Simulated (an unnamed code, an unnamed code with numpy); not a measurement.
# Band extrema and thermoelectric coefficients of CaC2, part 2 of 2

Aim: where do the bands of CaC2 have their extrema, how heavy are electrons and holes, and what Seebeck coefficient follows?

unnamed code; DFT PBEsol, scalar-relativistic, plane waves, PAW.

So far, gap on the ground-state mesh (eV): step 2 (a first look on a coarse mesh) 2.35; step 3 (relaxing the structure) 2.19; step 5 (bands over the whole zone) 2.19.

**9. Boltzmann transport at constant relaxation time**

Boltzmann transport with one relaxation time: doping only moves the chemical potential, and τ drops out of the Seebeck and Hall coefficients.

This step: DFT PBEsol, scalar-relativistic, plane waves, PAW (unnamed code with numpy post-processing).

Numbers from this step:

| Quantity | Value |
| --- | --- |
| hole density-of-states mass at 300 K | 2.22 m_e, all valleys |
| electron density-of-states mass at 300 K | 0.672 m_e, all valleys; rough where light |
| gap used | 2.152 eV |

Rigid bands, constant relaxation time; rows that the mesh does not resolve are left out. Transport, by row, the first 40 of 48 rows:

| T (K) | doping (cm^-3, + holes) | mu - E_VBM (eV) | S x (uV/K) | S y (uV/K) | S z (uV/K) | sigma/tau x (1/(Ω m s)) | sigma/tau y (1/(Ω m s)) | sigma/tau z (1/(Ω m s)) | kappa_e/tau x (W/(m K s)) | kappa_e/tau y (W/(m K s)) | kappa_e/tau z (W/(m K s)) | S² sigma/tau x (W/(m K² s)) | S² sigma/tau y (W/(m K² s)) | S² sigma/tau z (W/(m K² s)) | R_H, B along z (cm³/C) | Lorenz number (1e-8 V²/K²) | conductivity mass (m_e) | minority/majority carriers | mean S with tau ~ 1/DOS (uV/K) |
| --- | --- | --- | --- | --- | --- | --- | --- | --- | --- | --- | --- | --- | --- | --- | --- | --- | --- | --- | --- |
| 300 | -1.00e21 | 2.536 | -54.4 | -45.7 | -48.2 | 1.91e19 | 3.38e19 | 6.27e19 | 1.40e14 | 2.49e14 | 4.65e14 | 5.65e10 | 7.07e10 | 1.46e11 | -0.00352 | 2.46 | 0.731 | 2.10e-44 | -9.6 |
| 300 | -3.00e20 | 2.37 | -55.8 | -50.7 | -55 | 5.22e18 | 1.14e19 | 1.97e19 | 4.06e13 | 8.47e13 | 1.47e14 | 1.63e10 | 2.93e10 | 5.95e10 | -0.0191 | 2.5 | 0.699 | 4.20e-41 | -18.2 |
| 300 | -1.00e20 | 2.259 | -91.2 | -89.9 | -95.4 | 1.87e18 | 4.23e18 | 6.77e18 | 1.25e13 | 2.76e13 | 4.51e13 | 1.56e10 | 3.42e10 | 6.17e10 | -0.0611 | 2.21 | 0.656 | 9.50e-39 | -59.5 |
| 300 | -3.00e19 | 2.19 | -163.4 | -163.9 | -169.7 | 5.95e17 | 1.34e18 | 2.06e18 | 3.58e12 | 7.95e12 | 1.26e13 | 1.59e10 | 3.60e10 | 5.92e10 | -0.207 | 2.02 | 0.635 | 4.40e-37 | -124.4 |
| 300 | -1.00e19 | 2.15 | -246.2 | -247.8 | -253.8 | 2.03e17 | 4.56e17 | 6.87e17 | 1.16e12 | 2.58e12 | 4.04e12 | 1.23e10 | 2.80e10 | 4.42e10 | -0.622 | 1.93 | 0.628 | 6.40e-36 | -203.1 |
| 300 | -3.00e18 | 2.114 | -345.4 | -347.3 | -353.5 | 6.17e16 | 1.38e17 | 2.06e17 | 3.45e11 | 7.65e11 | 1.19e12 | 7.36e9 | 1.66e10 | 2.58e10 | -2.07 | 1.89 | 0.625 | 8.40e-35 | -300.4 |
| 300 | -1.00e18 | 2.085 | -438.7 | -440.7 | -447 | 2.06e16 | 4.61e16 | 6.88e16 | 1.15e11 | 2.54e11 | 3.94e11 | 3.97e9 | 8.94e9 | 1.37e10 | -6.22 | 1.88 | 0.624 | 7.90e-34 | -393.1 |
| 300 | -1.00e17 | 2.025 | -636.5 | -638.5 | -644.9 | 2.07e15 | 4.61e15 | 6.88e15 | 1.15e10 | 2.53e10 | 3.93e10 | 8.38e8 | 1.88e9 | 2.86e9 | -62.2 | 1.87 | 0.624 | 8.10e-32 | -590.6 |
| 300 | 1.00e17 | 0.1738 | 799 | 803.9 | 791.5 | 1.46e15 | 4.96e15 | 9.42e14 | 8.11e9 | 2.85e10 | 4.75e9 | 9.32e8 | 3.20e9 | 5.90e8 | 61.5 | 1.87 | 1.15 | 8.10e-32 | 750.9 |
| 300 | 1.00e18 | 0.1142 | 600.7 | 605.6 | 593.1 | 1.46e16 | 4.96e16 | 9.42e15 | 8.11e10 | 2.85e11 | 4.75e10 | 5.27e9 | 1.82e10 | 3.31e9 | 6.15 | 1.88 | 1.15 | 8.10e-34 | 552.6 |
| 300 | 3.00e18 | 0.0856 | 506.2 | 511.1 | 498.6 | 4.38e16 | 1.49e17 | 2.82e16 | 2.44e11 | 8.57e11 | 1.43e11 | 1.12e10 | 3.88e10 | 7.02e9 | 2.05 | 1.88 | 1.15 | 8.90e-35 | 458.2 |
| 300 | 1.00e19 | 0.0537 | 403.1 | 408 | 395.5 | 1.46e17 | 4.96e17 | 9.40e16 | 8.14e11 | 2.87e12 | 4.76e11 | 2.37e10 | 8.25e10 | 1.47e10 | 0.615 | 1.88 | 1.15 | 7.80e-36 | 355.5 |
| 300 | 3.00e19 | 0.0233 | 310.2 | 315.2 | 302.5 | 4.37e17 | 1.49e18 | 2.80e17 | 2.46e12 | 8.67e12 | 1.43e12 | 4.20e10 | 1.48e11 | 2.57e10 | 0.205 | 1.9 | 1.15 | 8.00e-37 | 263.6 |
| 300 | 1.00e20 | -0.0147 | 212.7 | 217.6 | 204.3 | 1.44e18 | 4.96e18 | 9.18e17 | 8.41e12 | 2.97e13 | 4.84e12 | 6.54e10 | 2.35e11 | 3.83e10 | 0.0613 | 1.95 | 1.15 | 5.50e-38 | 168.8 |
| 300 | 3.00e20 | -0.0615 | 134 | 138.7 | 123.7 | 4.24e18 | 1.49e19 | 2.61e18 | 2.63e13 | 9.41e13 | 1.46e13 | 7.62e10 | 2.86e11 | 4.00e10 | 0.0204 | 2.07 | 1.17 | 3.00e-39 | 94.5 |
| 300 | 1.00e21 | -0.146 | 72.1 | 75.8 | 53.7 | 1.32e19 | 4.84e19 | 7.15e18 | 9.02e13 | 3.33e14 | 4.33e13 | 6.86e10 | 2.77e11 | 2.06e10 | 0.00606 | 2.26 | 1.23 | 3.40e-41 | 35.1 |
| 600 | -1.00e21 | 2.52 | -97.7 | -84.5 | -90 | 1.89e19 | 3.33e19 | 6.21e19 | 2.71e14 | 4.83e14 | 9.11e14 | 1.80e11 | 2.37e11 | 5.03e11 | -0.00306 | 2.43 | 0.74 | 1.80e-22 | -20.3 |
| 600 | -3.00e20 | 2.35 | -126.4 | -111.1 | -119.1 | 5.36e18 | 1.12e19 | 1.95e19 | 9.10e13 | 1.72e14 | 3.07e14 | 8.56e10 | 1.38e11 | 2.76e11 | -0.0173 | 2.64 | 0.705 | 1.60e-20 | -44.1 |
| 600 | -1.00e20 | 2.235 | -174 | -165.1 | -174.1 | 1.84e18 | 4.03e18 | 6.66e18 | 2.80e13 | 5.49e13 | 9.50e13 | 5.56e10 | 1.10e11 | 2.02e11 | -0.0582 | 2.37 | 0.675 | 4.40e-19 | -109.7 |
| 600 | -3.00e19 | 2.147 | -258.7 | -252.6 | -261.9 | 5.66e17 | 1.26e18 | 2.02e18 | 7.94e12 | 1.58e13 | 2.69e13 | 3.79e10 | 8.01e10 | 1.38e11 | -0.2 | 2.2 | 0.661 | 8.00e-18 | -197.6 |
| 600 | -1.00e19 | 2.082 | -347.6 | -342.4 | -351.7 | 1.91e17 | 4.23e17 | 6.75e17 | 2.59e12 | 5.19e12 | 8.81e12 | 2.30e10 | 4.96e10 | 8.35e10 | -0.603 | 2.15 | 0.656 | 8.40e-17 | -286.7 |
| 600 | -3.00e18 | 2.017 | -449.3 | -444.4 | -453.7 | 5.74e16 | 1.28e17 | 2.03e17 | 7.73e11 | 1.55e12 | 2.62e12 | 1.16e10 | 2.52e10 | 4.17e10 | -2.01 | 2.13 | 0.654 | 9.90e-16 | -388.4 |
| 600 | -1.00e18 | 1.959 | -543.3 | -538.5 | -547.9 | 1.92e16 | 4.26e16 | 6.76e16 | 2.57e11 | 5.15e11 | 8.72e11 | 5.66e9 | 1.23e10 | 2.03e10 | -6.05 | 2.12 | 0.654 | 9.00e-15 | -482.4 |
| 600 | -1.00e17 | 1.84 | -741.5 | -736.7 | -746.1 | 1.92e15 | 4.26e15 | 6.76e15 | 2.57e10 | 5.14e10 | 8.71e10 | 1.05e9 | 2.31e9 | 3.76e9 | -60.5 | 2.12 | 0.654 | 9.10e-13 | -680.6 |
| 600 | 1.00e17 | 0.4065 | 895.4 | 901.9 | 874.3 | 1.36e15 | 4.82e15 | 7.83e14 | 1.52e10 | 5.56e10 | 7.26e9 | 1.09e9 | 3.92e9 | 5.98e8 | 61.2 | 1.87 | 1.21 | 9.10e-13 | 837.2 |
| 600 | 1.00e18 | 0.2874 | 697 | 703.5 | 675.9 | 1.36e16 | 4.82e16 | 7.82e15 | 1.52e11 | 5.56e11 | 7.26e10 | 6.59e9 | 2.39e10 | 3.57e9 | 6.11 | 1.87 | 1.21 | 9.10e-15 | 638.8 |
| 600 | 3.00e18 | 0.2304 | 602.4 | 608.9 | 581.3 | 4.07e16 | 1.45e17 | 2.35e16 | 4.56e11 | 1.67e12 | 2.18e11 | 1.48e10 | 5.37e10 | 7.93e9 | 2.04 | 1.87 | 1.21 | 1.00e-15 | 544.2 |
| 600 | 1.00e19 | 0.1677 | 498.9 | 505.4 | 477.7 | 1.36e17 | 4.82e17 | 7.81e16 | 1.52e12 | 5.57e12 | 7.26e11 | 3.37e10 | 1.23e11 | 1.78e10 | 0.611 | 1.87 | 1.21 | 9.00e-17 | 440.8 |
| 600 | 3.00e19 | 0.1097 | 405 | 411.4 | 383.6 | 4.06e17 | 1.45e18 | 2.33e17 | 4.56e12 | 1.67e13 | 2.18e12 | 6.66e10 | 2.45e11 | 3.43e10 | 0.204 | 1.88 | 1.22 | 9.80e-18 | 346.9 |
| 600 | 1.00e20 | 0.043 | 303.8 | 310.1 | 281.8 | 1.34e18 | 4.81e18 | 7.63e17 | 1.53e13 | 5.61e13 | 7.28e12 | 1.24e11 | 4.62e11 | 6.06e10 | 0.0611 | 1.9 | 1.22 | 8.10e-19 | 246.1 |
| 600 | 3.00e20 | -0.0257 | 216.1 | 222.1 | 192.6 | 3.96e18 | 1.43e19 | 2.18e18 | 4.62e13 | 1.70e14 | 2.19e13 | 1.85e11 | 7.06e11 | 8.07e10 | 0.0203 | 1.94 | 1.24 | 7.10e-20 | 158.8 |
| 600 | 1.00e21 | -0.1247 | 133.4 | 138.3 | 107.1 | 1.24e19 | 4.60e19 | 6.06e18 | 1.53e14 | 5.68e14 | 7.40e13 | 2.21e11 | 8.80e11 | 6.96e10 | 0.00606 | 2.06 | 1.31 | 3.10e-21 | 76 |
| 900 | -1.00e21 | 2.496 | -131 | -116.4 | -123.7 | 1.87e19 | 3.25e19 | 6.13e19 | 3.78e14 | 6.67e14 | 1.27e15 | 3.21e11 | 4.41e11 | 9.38e11 | -0.00255 | 2.29 | 0.751 | 5.60e-15 | -41.8 |
| 900 | -3.00e20 | 2.316 | -186.3 | -166.1 | -176.4 | 5.47e18 | 1.08e19 | 1.91e19 | 1.33e14 | 2.42e14 | 4.44e14 | 1.90e11 | 2.97e11 | 5.96e11 | -0.0147 | 2.57 | 0.717 | 1.90e-13 | -79.4 |
| 900 | -1.00e20 | 2.19 | -250.2 | -232.1 | -243.7 | 1.83e18 | 3.80e18 | 6.51e18 | 4.54e13 | 8.30e13 | 1.50e14 | 1.15e11 | 2.05e11 | 3.87e11 | -0.0511 | 2.54 | 0.696 | 2.90e-12 | -152.5 |
| 900 | -3.00e19 | 2.079 | -340.5 | -324.1 | -336.2 | 5.55e17 | 1.17e18 | 1.97e18 | 1.35e13 | 2.48e13 | 4.44e13 | 6.44e10 | 1.23e11 | 2.23e11 | -0.178 | 2.49 | 0.686 | 4.10e-11 | -247.2 |
| 900 | -1.00e19 | 1.988 | -431 | -415.2 | -427.4 | 1.86e17 | 3.93e17 | 6.58e17 | 4.50e12 | 8.24e12 | 1.47e13 | 3.45e10 | 6.78e10 | 1.20e11 | -0.541 | 2.47 | 0.683 | 3.90e-10 | -339 |
| 900 | -3.00e18 | 1.893 | -533.3 | -517.7 | -530 | 5.58e16 | 1.18e17 | 1.98e17 | 1.35e12 | 2.47e12 | 4.41e12 | 1.59e10 | 3.17e10 | 5.55e10 | -1.81 | 2.46 | 0.682 | 4.50e-9 | -441.7 |
| 900 | -1.00e18 | 1.807 | -627.6 | -612 | -624.3 | 1.86e16 | 3.95e16 | 6.59e16 | 4.49e11 | 8.23e11 | 1.47e12 | 7.33e9 | 1.48e10 | 2.57e10 | -5.44 | 2.45 | 0.682 | 4.10e-8 | -536.1 |
| 900 | -1.00e17 | 1.629 | -825.8 | -810.3 | -822.5 | 1.86e15 | 3.95e15 | 6.59e15 | 4.49e10 | 8.24e10 | 1.47e11 | 1.27e9 | 2.59e9 | 4.46e9 | -54.4 | 2.46 | 0.682 | 4.10e-6 | -734.4 |

Mean of the diagonal. The Seebeck coefficient by p-type doping:

| p-type doping (cm^-3) | 300 K (μV/K) | 600 K (μV/K) | 900 K (μV/K) |
| --- | --- | --- | --- |
| 1.0e17 | 798 | 890 | 952 |
| 1.0e18 | 600 | 692 | 753 |
| 3.0e18 | 505 | 598 | 659 |
| 1.0e19 | 402 | 494 | 555 |
| 3.0e19 | 309 | 400 | 461 |
| 1.0e20 | 212 | 299 | 359 |
| 3.0e20 | 132 | 210 | 268 |
| 1.0e21 | 67.2 | 126 | 179 |

The density of states has structure finer than the step of the table below, so its rows give means over 0.1 eV, whole bins alone (the curve runs from -1.5 to 3.64 eV). Peaks (eV: height): -0.72: 5.88.

Density of states against energy, zero at the valence-band maximum; means over each step:

energy (eV), density of states (states/eV/cell) and a bar:
```
     -1.4       3.27 ###################
     -1.3       2.76 ################
     -1.2       2.47 ##############
     -1.1       2.57 ###############
     -1.0       2.98 #################
     -0.9       2.72 ################
     -0.8       3.38 ###################
     -0.7       5.25 ##############################
     -0.6       3.68 #####################
     -0.5       3.03 #################
     -0.4       1.91 ###########
     -0.3       1.08 ######
     -0.2       0.71 ####
     -0.1       0.38 ##
      0.0       0.08 
      0.1       0.00 
      0.2       0.00 
      0.3       0.00 
      0.4       0.00 
      0.5       0.00 
      0.6       0.00 
      0.7       0.00 
      0.8       0.00 
      0.9       0.00 
      1.0       0.00 
      1.1       0.00 
      1.2       0.00 
      1.3       0.00 
      1.4       0.00 
      1.5       0.00 
      1.6       0.00 
      1.7       0.00 
      1.8       0.00 
      1.9       0.00 
      2.0       0.00 
      2.1       0.00 
      2.2       0.04 
      2.3       0.08 
      2.4       0.12 #
      2.5       0.27 ##
      2.6       0.45 ###
      2.7       0.56 ###
      2.8       0.56 ###
      2.9       0.58 ###
      3.0       0.59 ###
      3.1       0.60 ###
      3.2       0.62 ####
      3.3       0.64 ####
      3.4       0.68 ####
      3.5       0.73 ####
```

Settings: bands on 12×12×12 points, 1647 star functions (5 a point), sums on 63×72×77; no shift of the gap.

The thermal density-of-states mass of electrons, 0.67 mₑ, agrees with 0.67 mₑ from the curvature and the valley count.

**10. Summary of results**

```yaml
gap: 2.152 eV, indirect
valence_band_maximum: k = (0.27, -0.27, 0.27)
conduction_band_minimum: k = (0, 0, 0)
electron_masses_m: 0.385, 0.574, 1.35
hole_masses_m: 0.484, 1.95, 3.02
hole_valleys: 2
seebeck_coefficient_at_300_k_n_type_1e19_cm_minus3_x_y_z: -246, -248, -254 µV/K
seebeck_coefficient_at_300_k_p_type_1e19_cm_minus3_x_y_z: 403, 408, 396 µV/K
```

**Reading.** CaC2 has an indirect gap of 2.15 eV at this level, from k = (0.27, -0.27, 0.27) to k = (0, 0, 0), with conductivity masses of 0.59 mₑ (from the curvature) for electrons and 1.0 mₑ for holes. The conduction valley is strongly anisotropic: its heaviest mass is 3.5 times its lightest. At 1e20 cm⁻³ and 300 K the power factor over τ is larger for holes, by a factor of 3.0; equal relaxation times are assumed, which favours heavy bands. Between 1e17 and 1e18 cm⁻³ the Seebeck coefficient of holes falls by 198 µV/K, the (k/e) ln 10 = 198 µV/K a decade of a non-degenerate gas. Semilocal functionals usually give gaps that are too small, and light masses that are too light along with them. Principal masses come from a fit over all directions and scatter against single directions by up to about 15 % where the bands are not parabolic.

Wall times in the study that this comes from, which may hold more runs than are used here (unnamed code, PBEsol, CaC2, 3 atoms, cutoff 420 eV), all on 1 × NVIDIA GB200 (shared by up to 2 runs) with 16 threads of Arm Neoverse V2, shared host:

| run | k-mesh | dense mesh | runs | wall time |
| --- | --- | --- | --- | --- |
| SCF | 6×6×6 | – | 1 | 1.1 s |
| cell relaxation | 10×10×10 | – | 2 | 2.7 to 6.2 s each |
| SCF, dense-mesh levels and bands, from a saved state | 10×10×10 | 12×12×12 | 1 | 2.6 s |
| SCF and states at listed k-points, from a saved state | 10×10×10 | – | 3 | 1.9 to 2.3 s each |

Each time is that of one step. Some steps read the files of earlier runs, which need not all be listed here.

[Launcher and loader lines and one remark on files are left out of these logs.]

[Logs are printed without paths, hosts, clocks, repeated set-up lines and the standing remarks that a program may print on its own settings, such as how far it seeks lower states.]

[Hosts, paths, dates, database ids (printed as entryN), source tags and the programs' standing remarks are cut or masked in the printed files.]
